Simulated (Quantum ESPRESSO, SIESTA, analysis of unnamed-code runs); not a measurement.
# As_i (4-fold void) in AlAs (F-43m): levels and formation energies (SIESTA), part 2 of 3

Question: at which Fermi levels does As_i (4-fold void) in AlAs (F-43m) change its charge? Model: a cell of 54 host atoms with 1 As put in.

SIESTA 5.4.2; SIESTA numerical-orbital DFT, PBEsol, DZP basis, PseudoDojo 0.4.1 potentials converted to PSML; charged supercells in a uniform background, point-charge correction with alignment at far sites.

So far. Step 2 (Band edges): The gap at this level is 1.52 eV.

**3. Relaxing each charge state**

Level of this step: SIESTA numerical-orbital DFT, PBEsol, DZP basis, PseudoDojo 0.4.1 potentials converted to PSML; relaxation of all atoms of a defect supercell at fixed charge in a uniform background (SIESTA).

Each state starts from the atoms near the defect displaced at random, so that no symmetry of the ideal site is imposed. An odd electron count needs spin polarisation, and the total moment is held fixed to keep the state apart from its neighbours in spin. Charge −1 is shown in full.

The input, defect.fdf:

```
SystemName                      Al27As28
SystemLabel                     defect
NumberOfSpecies                 2
NumberOfAtoms                   55
%block ChemicalSpeciesLabel
  1   13 Al
  2   33 As
%endblock ChemicalSpeciesLabel
LatticeConstant                 1.0 Ang
%block LatticeVectors
     0.007860000     8.549952000     8.549952000
     8.549952000     0.007860000     8.549952000
     8.549952000     8.549952000     0.007860000
%endblock LatticeVectors
AtomicCoordinatesFormat         Fractional
%block AtomicCoordinatesAndAtomicSpecies
     0.000022914     0.000022914     0.000022914  1
     0.078446061     0.086278244     0.084283019  2
    -0.001401366    -0.001412530     0.338396255  1
     0.082631769     0.078902287     0.418341738  2
     0.000022914     0.000022914     0.666689580  1
     0.083308958     0.083308958     0.749975625  2
     0.002361304     0.336050166    -0.004599653  1
     0.085960002     0.416474593     0.085534316  2
    -0.003682691     0.336979002     0.331475639  1
     0.083308958     0.416642292     0.416642292  2
     0.000022914     0.333356247     0.666689580  1
     0.083308958     0.416642292     0.749975625  2
     0.000022914     0.666689580     0.000022914  1
     0.083308958     0.749975625     0.083308958  2
     0.000022914     0.666689580     0.333356247  1
     0.083308958     0.749975625     0.416642292  2
     0.000022914     0.666689580     0.666689580  1
     0.083308958     0.749975625     0.749975625  2
     0.333356247     0.000022914     0.000022914  1
     0.416642292     0.083308958     0.083308958  2
     0.333356247     0.000022914     0.333356247  1
     0.416642292     0.083308958     0.416642292  2
     0.333356247     0.000022914     0.666689580  1
     0.416642292     0.083308958     0.749975625  2
     0.333356247     0.333356247     0.000022914  1
     0.416642292     0.416642292     0.083308958  2
     0.333356247     0.333356247     0.333356247  1
     0.416642292     0.416642292     0.416642292  2
     0.333356247     0.333356247     0.666689580  1
     0.416642292     0.416642292     0.749975625  2
     0.333356247     0.666689580     0.000022914  1
     0.416642292     0.749975625     0.083308958  2
     0.333356247     0.666689580     0.333356247  1
     0.416642292     0.749975625     0.416642292  2
     0.333356247     0.666689580     0.666689580  1
     0.416642292     0.749975625     0.749975625  2
     0.666689580     0.000022914     0.000022914  1
     0.749975625     0.083308958     0.083308958  2
     0.666689580     0.000022914     0.333356247  1
     0.752152788     0.083404958     0.419169325  2
     0.666689580     0.000022914     0.666689580  1
     0.749975625     0.083308958     0.749975625  2
     0.666689580     0.333356247     0.000022914  1
     0.747234246     0.416358343     0.088144103  2
     0.667019582     0.333060960     0.337462120  1
     0.745279892     0.419953575     0.416957139  2
     0.666689580     0.333356247     0.666689580  1
     0.749975625     0.416642292     0.749975625  2
     0.666689580     0.666689580     0.000022914  1
     0.749975625     0.749975625     0.083308958  2
     0.666689580     0.666689580     0.333356247  1
     0.749975625     0.749975625     0.416642292  2
     0.666689580     0.666689580     0.666689580  1
     0.749975625     0.749975625     0.749975625  2
     0.919986400     0.252305956     0.246164597  2
%endblock AtomicCoordinatesAndAtomicSpecies
%block kgrid.MonkhorstPack
    2   0   0  0.50
    0   2   0  0.50
    0   0   2  0.50
%endblock kgrid.MonkhorstPack
XC.Functional                   GGA
XC.Authors                      PBEsol
PAO.BasisSize                   DZP
PAO.EnergyShift                 0.005 Ry
Mesh.Cutoff                     300 Ry
NetCharge                       -1.0
Spin                            polarized
%block DM.InitSpin
     3   0.400
     7   0.400
     9   0.400
    45   0.400
    55   0.400
%endblock DM.InitSpin
Spin.Fix                        true
Spin.Total                      2.0
OccupationFunction              FD
ElectronicTemperature           0.01 eV
MaxSCFIterations                150
SCF.MustConverge                true
SCF.Mixer.Method                Pulay
SCF.Mixer.Weight                0.1
SCF.Mixer.History               10
SCF.DM.Tolerance                3.0e-4
SCF.H.Tolerance                 3.0e-3 eV
WriteForces                     true
Charge.Mulliken                 end
SaveRho                         true
SaveElectrostaticPotential      true
Charge.Hirshfeld                end
Charge.Voronoi                  end
MD.TypeOfRun                    Broyden
MD.Steps                        90
MD.MaxForceTol                  0.04 eV/Ang
MD.MaxDispl                     0.15 Ang
WriteCoorStep                   true
AtomCoorFormatOut               Fractional
```

Started as:

```bash
$ OMP_NUM_THREADS=1 siesta defect.fdf > defect.out
```

Log:

```text
Version         : 5.4.2

                           ***********************
                           *  WELCOME TO SIESTA  *
                           ***********************

[...]
reinit: Reading from file defect.fdf

reinit: -----------------------------------------------------------------------
reinit: System Name: Al27As28
reinit: -----------------------------------------------------------------------
reinit: System Label: defect
reinit: -----------------------------------------------------------------------

[...]
initatom: Reading input for the pseudopotentials and atomic orbitals ----------
Species number:   1 Atomic number:   13 Label: Al
Species number:   2 Atomic number:   33 Label: As

[... pseudopotential checks and orbital generation ...]

prinput: Basis input

PAO.BasisType split

%block ChemicalSpeciesLabel
    1   13 Al                      # Species index, atomic number, species label
    2   33 As                      # Species index, atomic number, species label
%endblock ChemicalSpeciesLabel

%block PAO.Basis                 # Define Basis set
# WARNING: This information might be incomplete!
Al                    2                    # Species label, number of l-shells
 n=3   0   2                         # n, l, Nzeta
   6.641      4.635
   1.000      1.000
 n=3   1   2 P   1                   # n, l, Nzeta, Polarization, NzetaPol
   8.738      6.223
   1.000      1.000
As                    4                    # Species label, number of l-shells
 n=4   0   2                         # n, l, Nzeta
   5.233      3.543
   1.000      1.000
 n=4   1   2                         # n, l, Nzeta
   6.885      4.743
   1.000      1.000
 n=3   2   1                         # n, l, Nzeta
   2.743
   1.000
 n=4   2   1                         # n, l, Nzeta
   6.885
   1.000
%endblock PAO.Basis

prinput: ----------------------------------------------------------------------

coor:   Atomic-coordinates input format  =     Fractional

[...]
siesta: System type = bulk

initatomlists: Number of atoms, orbitals, and projectors:     55   855   990

[... echo of the settings ...]

siesta: k-grid: Number of k-points = 4
siesta: k-points from Monkhorst-Pack grid
siesta: k-cutoff (effective) =    12.080 Ang
siesta: k-point supercell and displacements
siesta: k-grid:     2     0     0      0.500
siesta: k-grid:     0     2     0      0.500
siesta: k-grid:     0     0     2      0.500

diag: Algorithm                                     = D&C
diag: Absolute tolerance                            =  0.100E-15
diag: Orthogonalization factor                      =  0.100E-05

superc: Internal auxiliary supercell:     3 x     3 x     3  =      27
superc: Number of atoms, orbitals, and projectors:   1485  23085  26730

                     ====================================
                        Begin Broyden opt. move =      0
                     ====================================

[...]
superc: Internal auxiliary supercell:     3 x     3 x     3  =      27
superc: Number of atoms, orbitals, and projectors:   1485  23085  26730

outcell: Unit cell vectors (Ang):
        0.007860    8.549952    8.549952
        8.549952    0.007860    8.549952
        8.549952    8.549952    0.007860

outcell: Cell vector modules (Ang)   :   12.091461   12.091461   12.091461
outcell: Cell angles (23,13,12) (deg):     59.9392     59.9392     59.9392
outcell: Cell volume (Ang**3)        :   1248.3080
[...]
Initializing Density Matrix...

[...]
DM filled with atomic data (user-defined):
Note: For starting DM, Qtot, Tr[D*S] =        502.00000000        501.00000000

InitMesh: MESH = 108 x 108 x 108 = 1259712
InitMesh: Mesh cutoff (required, used) =   300.000   330.434 Ry

[...]
iscf     Eharris(eV)        E_KS(eV)     FreeEng(eV)     dDmax     Ef_up Ef_dn(eV) dHmax(eV)
   scf:    1   -82346.059260   -82418.637231   -82418.637298  0.773303 -3.829771 -4.243336  0.705151
[...]
scf:    2   -82416.055640   -82418.175308   -82418.175724  0.046989 -3.648643 -3.881032  3.279337
[...]
scf:    3   -82419.075034   -82419.107416   -82419.107506  0.033244 -3.788381 -4.146972  0.479830
[...]
scf:    4   -82419.297662   -82419.219940   -82419.220034  0.009698 -3.769480 -4.094045  0.415333
[...]
scf:    5   -82419.239161   -82419.234007   -82419.234083  0.005582 -3.774001 -4.083752  0.289225
[...]
scf:    6   -82419.236060   -82419.239301   -82419.239396  0.005434 -3.757062 -4.043547  0.199728
[...]
scf:    7   -82419.242661   -82419.242116   -82419.242202  0.001105 -3.764101 -4.052506  0.040905
[...]
scf:    8   -82419.242291   -82419.242233   -82419.242320  0.000324 -3.763938 -4.051027  0.016547
[...]
scf:    9   -82419.242306   -82419.242282   -82419.242370  0.000247 -3.763717 -4.049707  0.015908
[...]
scf:   10   -82419.242343   -82419.242324   -82419.242412  0.000301 -3.765022 -4.050214  0.012432
[...]
spin moment: {S} , |S| = {        0.0        0.0    2.00000 }     2.00000

SCF Convergence by DM+H criterion
max |DM_out - DM_in|         :     0.0001512261
max |H_out - H_in|      (eV) :     0.0013784926
SCF cycle converged after 11 iterations

Using DM_out to compute the final energy and forces

siesta: E_KS(eV) =           -82419.2423

[...]
Re-using DM from previous geometries...
Number of DMs in history: 1
 DM extrapolation coefficients:
1   1.00000
New DM after history re-use:

[...]
iscf     Eharris(eV)        E_KS(eV)     FreeEng(eV)     dDmax     Ef_up Ef_dn(eV) dHmax(eV)
   scf:    1   -82420.176200   -82420.063692   -82420.064195  0.022724 -3.918548 -4.197448  0.083733
[...]
scf:    2   -82420.030820   -82420.054485   -82420.054921  0.002114 -3.919635 -4.200761  0.230323
[...]
scf:    3   -82420.067522   -82420.065113   -82420.065597  0.001533 -3.919661 -4.198467  0.016666
[...]
scf:    4   -82420.065172   -82420.065152   -82420.065632  0.000125 -3.918561 -4.198748  0.002606
     spin moment: {S} , |S| = {        0.0        0.0    2.00000 }     2.00000

SCF Convergence by DM+H criterion
[...]
SCF cycle converged after 4 iterations

[...]
siesta: E_KS(eV) =           -82420.0652

siesta: Atomic forces (eV/Ang):
     1    0.005253    0.001832    0.008141
     2   -0.022987    0.021065    0.013756
     3    0.023819   -0.036871    0.022195
     4   -0.009732   -0.014386   -0.002222
     5    0.000834   -0.010822   -0.000234
     6    0.005058   -0.002141    0.005881
     7    0.015539    0.037202   -0.037261
     8   -0.004876   -0.015967    0.004378
     9   -0.036796   -0.025422   -0.009679
    10   -0.003833   -0.005404   -0.001819
[...]
51   -0.007193    0.005712   -0.011275
    52   -0.007304    0.007071   -0.004424
    53    0.006512   -0.005148   -0.005250
    54   -0.007558    0.001764    0.005232
    55    0.011447    0.006690   -0.015082
   Tot   -0.030041   -0.000999    0.005459
   Max    0.037261
   Res    0.011631    sqrt( Sum f_i^2 / 3N )
   Max    0.037261    constrained

Stress tensor Voigt[x,y,z,yz,xz,xy] (kbar):      -14.82      -14.38      -15.19        0.59        0.55        0.43
[...]
outcoor: Relaxed atomic coordinates (fractional):
    0.00075594   -0.00201899   -0.00210981   1       1  Al
    0.09149423    0.07535188    0.07458087   2       2  As
   -0.00020692   -0.00129095    0.33428313   1       3  Al
    0.09170353    0.07421357    0.42597536   2       4  As
    0.00065771   -0.00235911    0.67076537   1       5  Al
    0.08313540    0.08380727    0.74985971   2       6  As
    0.00103327    0.33516066   -0.00201003   1       7  Al
    0.09333134    0.42643454    0.07330567   2       8  As
   -0.00067025    0.33473333    0.33367015   1       9  Al
    0.08359046    0.41699933    0.41700834   2      10  As
   -0.00017105    0.33323622    0.66660699   1      11  Al
    0.08394647    0.41743211    0.74781567   2      12  As
    0.00100819    0.67089274   -0.00243219   1      13  Al
    0.08315451    0.75009209    0.08389913   2      14  As
   -0.00008411    0.66660547    0.33330216   1      15  Al
    0.08384717    0.74845406    0.41700984   2      16  As
    0.00001986    0.66692411    0.66657836   1      17  Al
    0.08330634    0.74986989    0.74978929   2      18  As
    0.33612916   -0.00206210   -0.00188728   1      19  Al
    0.41614759    0.08330603    0.08342660   2      20  As
[...]
0.66532111    0.33307418    0.33558587   1      45  Al
[...]
0.66413289    0.33419750    0.67118415   1      47  Al
    0.75044886    0.41648190    0.75033610   2      48  As
    0.66403677    0.67041683   -0.00187509   1      49  Al
    0.75013917    0.74985792    0.08324373   2      50  As
    0.66390555    0.67148403    0.33402500   1      51  Al
    0.75050864    0.75019178    0.41647212   2      52  As
    0.66695230    0.66654667    0.66653225   1      53  Al
    0.75042787    0.74925414    0.75027283   2      54  As
    0.91725968    0.25100388    0.24986337   2      55  As

[...]
siesta: Final energy (eV):
siesta:  Band Struct. =  -13371.936051
siesta:       Kinetic =   58656.163784
siesta:       Hartree =   28760.399558
[...]
siesta:         Exch. =  -17614.384199
siesta:         Corr. =   -1112.172314
[...]
siesta:   Exch.-corr. =  -18726.556514
siesta:  Ion-electron = -116557.727130
siesta:       Ion-ion =  -34552.344850
[...]
siesta:         Total =  -82420.065152
siesta:      Fermi_up =      -3.918561
siesta:      Fermi_dn =      -4.198748

siesta: Stress tensor (static) (eV/Ang**3):
siesta:    -0.009253    0.000269    0.000344
siesta:     0.000269   -0.008976    0.000367
siesta:     0.000344    0.000367   -0.009480

siesta: Cell volume =       1248.307959 Ang**3

siesta: Pressure (static):
siesta:                Solid            Molecule  Units
siesta:           0.00010060          0.00010226  Ry/Bohr**3
siesta:           0.00923622          0.00938901  eV/Ang**3
siesta:          14.79806004         15.04285638  kBar

[...]
mulliken: Qtot =      252.000

[...]
mulliken: Qtot =      250.000

Mulliken Atomic Populations:
Atom #   charge [q] valence [e]      Sz [e]  Species
     1    -0.496416    3.496416    0.035231  Al
     2     0.394137   14.605863    0.100054  As
     3    -0.366292    3.366292    0.059760  Al
     4     0.391187   14.608813    0.106634  As
     5    -0.496789    3.496789    0.033530  Al
     6     0.445480   14.554520    0.012178  As
     7    -0.365790    3.365790    0.058414  Al
     8     0.392026   14.607974    0.097559  As
     9    -0.367206    3.367206    0.044191  Al
    10     0.450646   14.549354    0.007190  As
    11    -0.478719    3.478719    0.009122  Al
    12     0.448893   14.551107    0.008829  As
    13    -0.496350    3.496350    0.028771  Al
    14     0.446239   14.553761    0.011066  As
    15    -0.478625    3.478625    0.008935  Al
    16     0.448303   14.551697    0.008713  As
    17    -0.481560    3.481560    0.008859  Al
    18     0.446426   14.553574    0.011171  As
    19    -0.497080    3.497080    0.027750  Al
    20     0.435524   14.564476    0.000856  As
[...]
45    -0.367286    3.367286    0.058893  Al
[...]
47    -0.495649    3.495649    0.030144  Al
    48     0.445915   14.554085    0.011833  As
    49    -0.497392    3.497392    0.030478  Al
    50     0.435435   14.564565    0.000828  As
    51    -0.496081    3.496081    0.029799  Al
    52     0.445680   14.554320    0.010544  As
    53    -0.475860    3.475860    0.004992  Al
    54     0.445250   14.554750    0.011417  As
    55     0.010583   14.989417    0.558910  As
 Total    -1.000000                2.000000

[...]
Job completed
```

The steps and moves of this run count from the displaced start.

Relaxation path:

```
step  energy less that of the first step (eV)  largest force (eV/Å)
   0                                   0.0000                1.7070
   1                                  -0.3208                1.3035
   2                                  -0.6936                0.3922
   3                                  -0.7699                0.2529
   4                                  -0.8115                0.1085
   5                                  -0.8201                0.0672
   6                                  -0.8229                0.0549
```

The atoms that moved most (Å):

```
atom      dx      dy      dz  length
As40  -0.009  -0.027  -0.178   0.181
 As2  -0.176   0.029   0.018   0.179
As44  -0.027  -0.158   0.027   0.163
 As8  -0.019  -0.041   0.148   0.155
 As4   0.025   0.143   0.038   0.150
As46   0.141   0.031   0.007   0.144
Al41   0.019   0.019  -0.051   0.058
Al51   0.047  -0.018   0.017   0.053
```

Neighbours of As55 at the end:

```
atom  distance (Å)
 Al9         2.465
 Al7         2.485
Al45         2.485
 Al3         2.489
As44         2.994
 As4         2.996
 As2         2.999
 As8         3.004
As46         3.012
As40         3.022
```

Energies on the run's own zero. States near gap, by row:

```
spin  k  band  energy (eV)  filled by count
  up  0   248       -5.574                1
  up  0   249       -5.572                1
  up  0   250       -4.711                1
  up  0   251       -4.394                1
  up  0   252       -4.376                1
  up  0   253       -3.357                0
  up  0   254       -3.309                0
  up  0   255       -3.304                0
  up  0   256       -3.155                0
  up  1   248       -5.882                1
  up  1   249       -5.672                1
  up  1   250       -4.513                1
  up  1   251       -4.234                1
  up  1   252       -4.208                1
  up  1   253       -3.541                0
  up  1   254       -2.913                0
  up  1   255       -2.908                0
  up  1   256       -2.814                0
down  0   246       -5.919                1
down  0   247       -5.919                1
down  0   248       -5.548                1
down  0   249       -5.546                1
down  0   250       -4.483                1
down  0   251       -4.158                0
down  0   252       -4.128                0
down  0   253        -3.34                0
down  0   254        -3.27                0
down  1   246       -6.041                1
down  1   247       -5.944                1
down  1   248       -5.854                1
down  1   249       -5.647                1
down  1   250        -4.25                1
down  1   251       -4.004                0
down  1   252       -3.946                0
down  1   253       -3.494                0
down  1   254       -2.879                0
```

The states that were run, at 2×2×2 shifted by half a step, on 1 MPI rank of Arm Neoverse V2, shared host:

```
charge  moment (μB)    outcome  structures computed  largest displacement of a host atom from its site (Å)  lowest empty less highest filled level (eV)
    −3            0  converged                    8                                                   0.22                                         0.46
    −1            2  converged                    7                                                   0.17                                         0.05
    −1            0  converged                   21                                                   0.17                                        -0.16
     0            3  converged                    7                                                   0.14                                        -0.12
    +1            0  converged                    7                                                   0.13                                         0.15
    −2            1  converged                   23                                                   0.21                                        -0.05
    +1            4  converged                    6                                                   0.14                                        -1.30
     0            1  converged                   25                                                   0.14                                        -0.14
    +1            2    timeout                   35                                                      -                                            -
```

At charge −1 (moment 0 μB), 0 (moment 3 μB), −2, +1 (moment 4 μB) and 0 (moment 1 μB) filled and empty levels, counted over both spins and all k-points, touch or overlap: the last carrier shares a level or a band, or the held moment keeps an electron of one spin above an empty level of the other.

Against the host's sites the lattice moves most at charge −3 (0.22 Å); the smallest move among the states is 0.13 Å.

[end of part 2 of 3]

[Logs are printed without paths, hosts, clocks, repeated set-up lines and the standing remarks that a program may print on its own settings, such as how far it seeks lower states.]

[Hosts, paths, dates, database ids (printed as entryN), source tags and the programs' standing remarks are cut or masked in the printed files.]

[For some hosts the program warned that the k-mesh of the response run may be too coarse for force constants and the static dielectric constant; such warnings are not shown here.]

[Charge tables in the logs are Mulliken or Hirshfeld populations, whose sizes and signs can differ; where basis functions stand at a vacancy, SIESTA counts their charge against the missing atom's valence.]

[In relaxation paths of CP2K, step 0 can be the structure after the first move, since the trajectory file begins there, and the last row can be the final structure solved once more.]

[This study's Quantum ESPRESSO runs used version 7.5.]
